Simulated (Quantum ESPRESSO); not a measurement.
# Calculated records

```
Bands by layer and vacuum level of monolayer SiS2, strain +1 %
1.0
     8.02632    0.00000    0.00000
     0.00000    5.93836    0.00000
     0.00000    0.00000   18.01917
S Si
8 4
Direct
  0.35237 0.65045 0.58241
  0.14763 0.15045 0.58241
  0.89892 0.69336 0.57757
  0.60108 0.19336 0.57757
  0.39893 0.27525 0.42243
  0.10107 0.77525 0.42243
  0.85237 0.31815 0.41759
  0.64763 0.81815 0.41759
  0.13625 0.81337 0.53920
  0.36375 0.31337 0.53920
  0.63625 0.15523 0.46080
  0.86375 0.65523 0.46080
# method: DFT, PBEsol, plane waves, ultrasoft GBRV pseudopotentials, scalar-relativistic
# program: Quantum ESPRESSO 7.5
# settings of one run: cutoff 544.2 eV, 4×6×1 k-mesh, fd occupations, smearing width 0.02 eV, gbrv-pbesol-1.5, 49 bands, photon energies (21.2, 100, 1486.7, 8047.8) eV, gaussian fwhm 0.1 eV, lorentzian fwhm at zero 0.05 eV, lorentzian slope 0.05 eV per eV, sample temperature 300 K, light linear, analyser angle 10 deg from the beam (unpolarised) or the polarisation (linear), emission gaussian fwhm 0.3 eV, emission angle 45 deg from the normal, DOS method Gaussian
# notes: The affinity uses the Kohn–Sham gap, which is too small, so the true affinity is lower and the true ionisation potential usually higher.
# ionisation potential: 6.60 eV
# electron affinity (Kohn–Sham): 3.28 eV
```

Wall times in the study that this comes from, which may hold more runs than are used here (SiS2, 12 atoms, cutoff 544.2 eV), on shared hosts:

| program | run | level | k-mesh | hardware | wall time |
| --- | --- | --- | --- | --- | --- |
| Quantum ESPRESSO's pw.x | relaxation of atoms | PBEsol+D3(BJ) | 4×4×1 | 8 MPI ranks of Arm Neoverse V2 | 6.3 min |
| Quantum ESPRESSO's pw.x | SCF | PBEsol | 4×6×1 | 4 MPI ranks of Intel Xeon at 2.70GHz | 3.4 min |
| Quantum ESPRESSO's pp.x and average.x | post-processing | PBEsol | 4×6×1 | 1 thread of Intel Xeon at 2.70GHz | 6.6 s |
| Quantum ESPRESSO's projwfc.x | projections | PBEsol | 4×6×1 | 4 MPI ranks of Intel Xeon at 2.70GHz | 3.8 s |
| Quantum ESPRESSO's pw.x | bands at fixed density | PBEsol | – | 4 MPI ranks of Intel Xeon at 2.70GHz | 6.8 min |

Each time is that of one step. Some steps read the files of earlier runs, which need not all be listed here.

[Logs are printed without paths, hosts, clocks, repeated set-up lines and the standing remarks that a program may print on its own settings, such as how far it seeks lower states.]

[Hosts, paths, dates, database ids (printed as entryN), source tags and the programs' standing remarks are cut or masked in the printed files.]

[Maps of the electrostatic potential energy from the unnamed code leave out the sawtooth potential of an applied field or a dipole correction, so their vacuum need not be flat; work functions include it.]
